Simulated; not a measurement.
# A convergence test on SnS (Pnma): k mesh of the density

Aim: see how gap, energy and time of SnS (Pnma) follow the k mesh of the density.

Main program and level: unnamed code; DFT, PBE, plane waves, PAW.

## (1) Set-up

The structure is orthorhombic, space group Pnma (No. 62). Conventional cell: a = 11.200 Å, b = 3.987 Å, c = 4.334 Å, α = 90.00°, β = 90.00°, γ = 90.00°. Nearest to Sn lie 3 S at 2.63 to 2.67 Å. Nearest to S lie 3 Sn at 2.63 to 2.67 Å. Farther neighbours and most contacts between anions are not listed.

The cell and positions come from the Crystallography Open Database and are kept as given unless a step says otherwise. The default PAW set here is soft_2. Its files were made with PBE.

## (2) k mesh of the density: 1×2×2

Contents of input.yaml:

```yaml
crystal:
  lattice:
    - [11.2, 0.0, 0.0]
    - [0.0, 3.987, 0.0]
    - [0.0, 0.0, 4.334]
  atoms:
    - { symbol: Sn, position: [0.1194, 0.25, 0.1198] }
    - { symbol: Sn, position: [0.3806, 0.75, 0.6198] }
    - { symbol: Sn, position: [0.6194, 0.25, 0.3802] }
    - { symbol: Sn, position: [0.8806, 0.75, 0.8802] }
    - { symbol: S, position: [0.8508, 0.25, 0.4793] }
    - { symbol: S, position: [0.6492, 0.75, 0.9793] }
    - { symbol: S, position: [0.3508, 0.25, 0.0207] }
    - { symbol: S, position: [0.1492, 0.75, 0.5207] }
kpoints:
  mp_grid: { grid: [1, 2, 2] }
  band_path:
    path:
      - [0.0, 0.0, 0.0]
      - [0.5, 0.0, 0.0]
      - [0.5, 0.5, 0.0]
      - [0.0, 0.5, 0.0]
      - [0.0, 0.0, 0.5]
      - [0.5, 0.0, 0.5]
      - [0.5, 0.5, 0.5]
      - [0.0, 0.5, 0.5]
      - [0.0, 0.0, 0.45]
      - [0.0, 0.3333333333, 0.0]
      - [0.0, 0.3, 0.0]
    npoints: 1
hamiltonian:
  xc: pbe
scf:
  occupations: { method: fixed }
  n_extra_bands: 6
output:
  eigenvalues: true
  write_density: true
  write_potential: true
  elf: true
  volumetric_format: npy
```

Launch:

```
dft run input.yaml --threads 3 --pin off --max-ram 92160MiB --backend cuda --events-out ev --progress --plain --runs-dir out --devices 1 --max-vram 13GiB
```

Numbers of over 12 decimals in the logs are rounded to 6 here.

Log:

```text
scf.n_extra_bands = 6 over 40 filled bands (N_el = 80.0): the run solves 46 bands
GPUs: using 1 of 1 available (devices: 1).
Engine: dft, x86_64-unknown-linux-gnu
Pseudopotentials: kind: paw
Pseudopotential: Sn, paw, valence charge 14, recommended cutoff 420 eV (normal), Sn.paw
Pseudopotential: S, paw, valence charge 6, recommended cutoff 420 eV (normal), S.paw
Functional definition: PBE
  parameter kappa = 0.804
  parameter beta = 0.066725
  exchange = pbe_x(kappa = kappa, mu = beta*pi^2/3)
  correlation = pbe_c(beta = beta)
concurrent solve slots: 2 of 3 are kept, ahead of what memory takes: no pass of the eigensolver takes more rounds on 2
device memory: the entry about to start is reckoned to put 2.3 GiB on a device that reports 51.2 GiB free (of which the cap on the GPU budget leaves the run 13.0 GiB)
GPU FFT provider: cuFFT
GPU libraries: cuBLAS 13.8.2, cuFFT 12.4.0, cuSOLVER 12.3.4
Crystal: 8 atoms, lattice volume = 193.532 Å³
Basis set: ecut = 420 eV, 3783 PW (Γ)
Bands: 46, of which v1, the nominal top of the filled ones, is band 40 counted from 1 (39 counted from 0)
Symmetry: 8 space group operations
Space group: Pnma (ITA 62), of the structure as read, at distance tolerance 5.8e-5 Å
k-points: 4
Non-local potential: Sn, projectors of the file, l = 0: 2, l = 1: 2, l = 2: 2, l = 3: 2
Non-local potential: S, projectors of the file, l = 0: 2, l = 1: 2, l = 2: 2
PAW form: soft (Blöchl's): semilocal exchange-correlation on the pseudo side does not see the compensation charge
PAW one-centre angular grid: Sn, 590 points (default); XC on 64 Gauss nodes
PAW one-centre angular grid: S, 110 points (default); XC on 64 Gauss nodes
Initial density: superposition of atomic densities (neutral atoms: chi_scale 0, normalization atom), corrected by the library's trained network
Initial wavefunctions: pseudopotential atomic-orbital guess
GPU buffer pool allocated for 60750 grid points (all kernels)
GPU transforms: local potential and band sums: pruned to the plane-wave sphere, on 75×27×30
Functional: x = pbe(κ = 0.804, μ = 0.219515), c = pbe(β = 0.066725)
SCF iter   1: F=—  HF=-27707.718871 eV  |F-HF|=—  |Δ(HF+E_count)|=         —  Δρ=4.40e-3  dr2=5.92e-2  ethr=1.77e-3  ⟨swp⟩=5.0  Hψ=623  notcnv=0  defer=15
preconditioner: auto → Resta (q_TF=auto, 2.355 Å⁻¹)  ε∞=3.3  [insulator: Δε(μ)=1.018 eV  Ē_g=15.810 eV  n_scr=48 (ndim 8)  ℏωp=23.9 eV  f_vac=0.000  ε∞_Penn≈3.3]
SCF iter   2: F=—  HF=-27707.701354 eV  |F-HF|=—  |Δ(HF+E_count)|=   1.75e-2  Δρ=2.03e-3  dr2=1.07e-2  ethr=7.40e-5  ⟨swp⟩=2.2  Hψ=271  notcnv=0  defer=16
SCF iter   3: F=—  HF=-27707.699312 eV  |F-HF|=—  |Δ(HF+E_count)|=   2.04e-3  Δρ=5.90e-4  dr2=8.26e-4  ethr=1.34e-5  ⟨swp⟩=2.2  Hψ=239  notcnv=0  defer=16
SCF iter   4: F=—  HF=-27707.699409 eV  |F-HF|=—  |Δ(HF+E_count)|=   9.69e-5  Δρ=1.36e-4  dr2=3.96e-5  ethr=1.03e-6  ⟨swp⟩=3.0  Hψ=366  notcnv=0  defer=16
SCF iter   5: F=—  HF=-27707.699652 eV  |F-HF|=—  |Δ(HF+E_count)|=   2.44e-4  Δρ=3.96e-5  dr2=3.13e-6  ethr=4.94e-8  ⟨swp⟩=3.0  Hψ=336  notcnv=0  defer=10
SCF iter   6: F=—  HF=-27707.699655 eV  |F-HF|=—  |Δ(HF+E_count)|=   3.07e-6  Δρ=1.07e-5  dr2=2.21e-7  ethr=3.91e-9  ⟨swp⟩=2.2  Hψ=276  notcnv=0  defer=10
SCF iter   7: F=-27707.699655 eV  HF=-27707.699655 eV  |F-HF|=9.91e-9  |Δ(HF+E_count)|=   1.47e-7  Δρ=2.29e-6  dr2=1.09e-8  ethr=1.25e-10  ⟨swp⟩=10.8  Hψ=719  notcnv=0
SCF 1 converged in 7 iterations: F = -27707.699655 eV  dr2 = 1.09e-8
[...]
device memory: the entry about to start is reckoned to put 2.4 GiB on a device that reports 45.4 GiB free (of which the cap on the GPU budget leaves the run 13.0 GiB)
NSCF: frozen V_eff on 11 k-points
SCF converged after 7 iterations
Free energy (F): -27707.699655 eV
Harris-Foulkes:  -27707.699655 eV  (|F-HF|=9.91e-9)
Internal energy: -27707.699655 eV  (E = F + TS)
E sigma→0 (E₀):  -27707.699655 eV
Fermi energy:    8.219228 eV
--- Per-component energies (eV) ---
  E_band       = -404.496819
  E_kinetic    = 1170.562886
  E_local      = -4299.391798  (includes V_loc(G=0)·N_el)
  E_nonlocal   = -15.530273
  E_hartree    = 2451.127406
  E_xc         = -1921.102814
  E_vxc        = -735.846897  (∫ρ·V_xc dr)
  E_paw        = -18937.894415  (= ΣΔE_a)
  E_vpaw       = -1426.542761  (= ΣTr[D̂ρ^β])
  E_aug_tail   = 0.000005  (compensation charges beyond the density's cutoff)
  E_ewald      = -6155.470652
  E_smearing   = -0.000000  (= −TS)
  E_closure    = -0.000000  (closes the sum)
  Σ components = -27707.699655   (vs F -27707.699655, Δ=0.00e0)
--- Band table (eV) ---
  k-point 0: bands = [... 36 lower, 6.4419, 7.1065, 7.5348, 7.7950, 9.2113, 11.2320, 11.2935, 11.3572, ... 2 higher]
  k-point 1: bands = [... 36 lower, 7.3347, 7.3347, 8.2192, 8.2192, 9.7995, 9.7995, 10.2646, 10.2646, ... 2 higher]
  k-point 2: bands = [... 36 lower, 7.2762, 7.2762, 7.3641, 7.3641, 9.5445, 9.5445, 9.9644, 9.9644, ... 2 higher]
  k-point 3: bands = [... 36 lower, 5.8971, 5.8971, 6.8494, 6.8494, 11.0902, 11.0902, 11.3021, 11.3021, ... 2 higher]
```

The job ended after 6.3 s (1 × NVIDIA H100 80GB HBM3 (shared by 6 runs) with 3 threads of AMD EPYC 7R13 (Zen 3), shared host; peak memory 0.95 GiB).

This step gave:

| Item | Value |
| --- | --- |
| gap | 0.7389 eV |
| valence top at | k = (0.000, 0.000, 0.450) |
| conduction bottom at | k = (0.000, 0.333, 0.000) |
| least direct gap | 0.9161 eV |

The gap is indirect, with the least direct gap 0.18 eV higher.

## (3) k mesh of the density: 2×4×4

Edit input.yaml of step 2 so:

```diff
@@ -15,3 +15,3 @@
 kpoints:
-  mp_grid: { grid: [1, 2, 2] }
+  mp_grid: { grid: [2, 4, 4] }
   band_path:
@@ -37,5 +37 @@
   eigenvalues: true
-  write_density: true
-  write_potential: true
-  elf: true
-  volumetric_format: npy
```

Log:

```text
[...]
GPUs: using 1 of 1 available (devices: 1).
[...]
GPU FFT provider: cuFFT
GPU libraries: cuBLAS 13.8.2, cuFFT 12.4.0, cuSOLVER 12.3.4
Crystal: 8 atoms, lattice volume = 193.532 Å³
Basis set: ecut = 420 eV, 3783 PW (Γ)
Bands: 46, of which v1, the nominal top of the filled ones, is band 40 counted from 1 (39 counted from 0)
[... 1 set-up line as in the run before ...]
[...]
k-points: 18 of 32
[...]
--- Band table (eV; the first three rows and the last of 18) ---
  k-point 0: bands = [... 36 lower, 6.3685, 7.0867, 7.4820, 7.7446, 9.2216, 11.2101, 11.2567, 11.3265, ... 2 higher]
  k-point 1: bands = [... 36 lower, 6.9298, 7.1258, 7.7107, 8.0019, 9.6840, 9.7823, 10.7687, 10.8885, ... 2 higher]
  k-point 2: bands = [... 36 lower, 7.3062, 7.3062, 8.1938, 8.1938, 9.7886, 9.7886, 10.2701, 10.2701, ... 2 higher]
  k-point 17: bands = [... 36 lower, 6.6208, 6.6208, 6.6208, 6.6208, 10.9260, 10.9260, 10.9260, 10.9260, ... 2 higher]
[key lines of the parts left out:]
SCF converged after 6 iterations
Free energy (F): -27708.694846 eV
Fermi energy:    8.232163 eV
```

Run time: 8.1 s. Hardware: 1 × NVIDIA H100 80GB HBM3 (shared by 6 runs) with 3 threads; peak memory 0.94 GiB; 9.7 s of CPU time.

Numbers from this step:

```
gap                  : 0.7713 eV
valence top at       : k = (0.000, 0.000, 0.450)
conduction bottom at : k = (0.000, 0.333, 0.000)
least direct gap     : 0.9333 eV
```

The gap is 0.771 eV, +0.032 eV from the run before at this level.

## (4) k mesh of the density: 2×6×6 (the default)

input.yaml, the sections that differ from step 3:

```yaml
kpoints:
  mp_grid: { grid: [2, 6, 6] }
  band_path:
    path:
      - [[0.0, 0.0, 0.0], [0.5, 0.0, 0.0], [0.5, 0.5, 0.0], [0.0, 0.5, 0.0], [0.0, 0.0, 0.0], [0.0, 0.0, 0.5], [0.5, 0.0, 0.5], [0.5, 0.5, 0.5], [0.0, 0.5, 0.5], [0.0, 0.0, 0.5]]
      - [[0.5, 0.0, 0.0], [0.5, 0.0, 0.5]]
      - [[0.0, 0.5, 0.0], [0.0, 0.5, 0.5]]
      - [[0.5, 0.5, 0.0], [0.5, 0.5, 0.5]]
    npoints: 10
scf:
  occupations: { method: fermi_dirac, width: 0.02 }
  n_extra_bands: 6
output:
  eigenvalues: true
  write_density: true
  write_potential: true
  elf: true
  volumetric_format: npy
# crystal, hamiltonian: as in step 3
```

Log:

```text
[...]
GPUs: using 1 of 1 available (devices: 1).
[...]
GPU FFT provider: cuFFT
GPU libraries: cuBLAS 13.8.2, cuFFT 12.4.0, cuSOLVER 12.3.4
Crystal: 8 atoms, lattice volume = 193.532 Å³
Basis set: ecut = 420 eV, 3783 PW (Γ)
Bands: 46, of which v1, the nominal top of the filled ones, is band 40 counted from 1 (39 counted from 0)
[... 1 set-up line as in the run before ...]
[...]
k-points: 32 of 72
[...]
--- Band table (eV; the first three rows and the last of 32) ---
  k-point 0: bands = [... 36 lower, 6.3707, 7.0901, 7.4852, 7.7476, 9.2228, 11.2099, 11.2556, 11.3259, ... 2 higher]
  k-point 1: bands = [... 36 lower, 6.5281, 7.1666, 7.6078, 7.7486, 9.3977, 10.3822, 11.3090, 11.3590, ... 2 higher]
  k-point 2: bands = [... 36 lower, 6.8623, 7.7240, 7.7466, 8.1754, 9.4699, 10.0906, 10.1473, 10.5241, ... 2 higher]
  k-point 31: bands = [... 36 lower, 6.6244, 6.6244, 6.6244, 6.6244, 10.9280, 10.9280, 10.9280, 10.9280, ... 2 higher]
[key lines of the parts left out:]
SCF converged after 6 iterations
Free energy (F): -27708.659928 eV
Fermi energy:    8.656579 eV
```

It took 13 s on 1 × NVIDIA H100 80GB HBM3 (shared by 6 runs) with 3 threads; peak memory 1 GiB.

This step gave:

```
gap                  : 0.7719 eV
valence top at       : k = (0.000, 0.000, 0.450)
conduction bottom at : k = (0.000, 0.333, 0.000)
least direct gap     : 0.9329 eV
```

The gap is 0.772 eV, +0.001 eV from the run before at this level.

## (5) k mesh of the density: 4×8×8

input.yaml, the sections that differ from step 4:

```yaml
kpoints:
  mp_grid: { grid: [4, 8, 8] }
  band_path:
    path:
      - [0.0, 0.0, 0.0]
      - [0.5, 0.0, 0.0]
      - [0.5, 0.5, 0.0]
      - [0.0, 0.5, 0.0]
      - [0.0, 0.0, 0.5]
      - [0.5, 0.0, 0.5]
      - [0.5, 0.5, 0.5]
      - [0.0, 0.5, 0.5]
      - [0.0, 0.0, 0.45]
      - [0.0, 0.3333333333, 0.0]
      - [0.0, 0.3, 0.0]
    npoints: 1
scf:
  occupations: { method: fixed }
  n_extra_bands: 6
output:
  eigenvalues: true
# crystal, hamiltonian: as in step 4
```

Log:

```text
[...]
GPUs: using 1 of 1 available (devices: 1).
[...]
GPU FFT provider: cuFFT
GPU libraries: cuBLAS 13.8.2, cuFFT 12.4.0, cuSOLVER 12.3.4
Crystal: 8 atoms, lattice volume = 193.532 Å³
Basis set: ecut = 420 eV, 3783 PW (Γ)
Bands: 46, of which v1, the nominal top of the filled ones, is band 40 counted from 1 (39 counted from 0)
[... 1 set-up line as in the run before ...]
[...]
k-points: 75 of 256
[...]
--- Band table (eV; the first three rows and the last of 75) ---
  k-point 0: bands = [... 36 lower, 6.3680, 7.0885, 7.4824, 7.7451, 9.2224, 11.2091, 11.2544, 11.3240, ... 2 higher]
  k-point 1: bands = [... 36 lower, 6.3887, 7.2865, 7.4089, 7.7563, 9.3089, 10.6939, 11.2960, 11.4008, ... 2 higher]
  k-point 2: bands = [... 36 lower, 6.9313, 7.1275, 7.7109, 8.0033, 9.6841, 9.7823, 10.7677, 10.8902, ... 2 higher]
  k-point 74: bands = [... 36 lower, 6.6224, 6.6224, 6.6224, 6.6224, 10.9268, 10.9268, 10.9268, 10.9268, ... 2 higher]
[key lines of the parts left out:]
SCF converged after 6 iterations
Free energy (F): -27708.682245 eV
Fermi energy:    8.232816 eV
```

Run time: 17 s. Hardware: 1 × NVIDIA H100 80GB HBM3 (shared by 6 runs) with 3 threads; peak memory 0.96 GiB; 28 s of CPU time.

Numbers from this step:

```yaml
gap: 0.7727 eV
valence_top_at: k = (0.000, 0.000, 0.450)
conduction_bottom_at: k = (0.000, 0.333, 0.000)
least_direct_gap: 0.9337 eV
```

The gap is 0.773 eV, +0.001 eV from the run before at this level.

## (6) The series

Differences are against the last row; a negative gap means that bands overlap, and a run with a band path holds that path's time. Times are wall times on 1 × NVIDIA H100 80GB HBM3 (shared by 6 runs) with 3 threads of AMD EPYC 7R13 (Zen 3), shared host, good to a factor of about two.

```csv
k mesh of the density,gap (eV),direct gap (eV),gap error (eV),energy error (meV/atom),irreducible k,time
1×2×2,0.739,0.916,−0.034,+122.8,4,6.3 s
2×4×4,0.771,0.933,−0.001,−1.6,18,8.1 s
2×6×6,0.772,0.933,−0.001,+2.8,32,13 s
4×8×8,0.773,0.934,+0.000,+0.0,75,17 s
```

## (7) Results

| Quantity | Value |
| --- | --- |
| 1×2×2 | 0.739 eV |
| 2×4×4 | 0.771 eV |
| 2×6×6 | 0.772 eV |
| 4×8×8 | 0.773 eV |

**Reading.** The gap holds to 0.02 eV from 2×4×4 on. At 1×2×2 the gap is off by −0.034 eV and the energy by +123 meV/atom. The gap is read over the mesh and added points near the edges, so meshes differ mainly through the density and, for a hybrid, the exchange operator.

[Paths, hosts, dates, memory and timing lines, banners, echoed tables and standing remarks are left out of the program output.]

[Logs are printed without paths, hosts, clocks, repeated set-up lines and the standing remarks that a program may print on its own settings, such as how far it seeks lower states.]

[Runs of the session that timed out or met a known fault of the program may be left out.]

[Cells called generated may have been cut or substituted from an entry of the Crystallography Open Database or the Materials Project.]

[Hosts, paths, dates, database ids (printed as entryN), source tags and the programs' standing remarks are cut or masked in the printed files.]
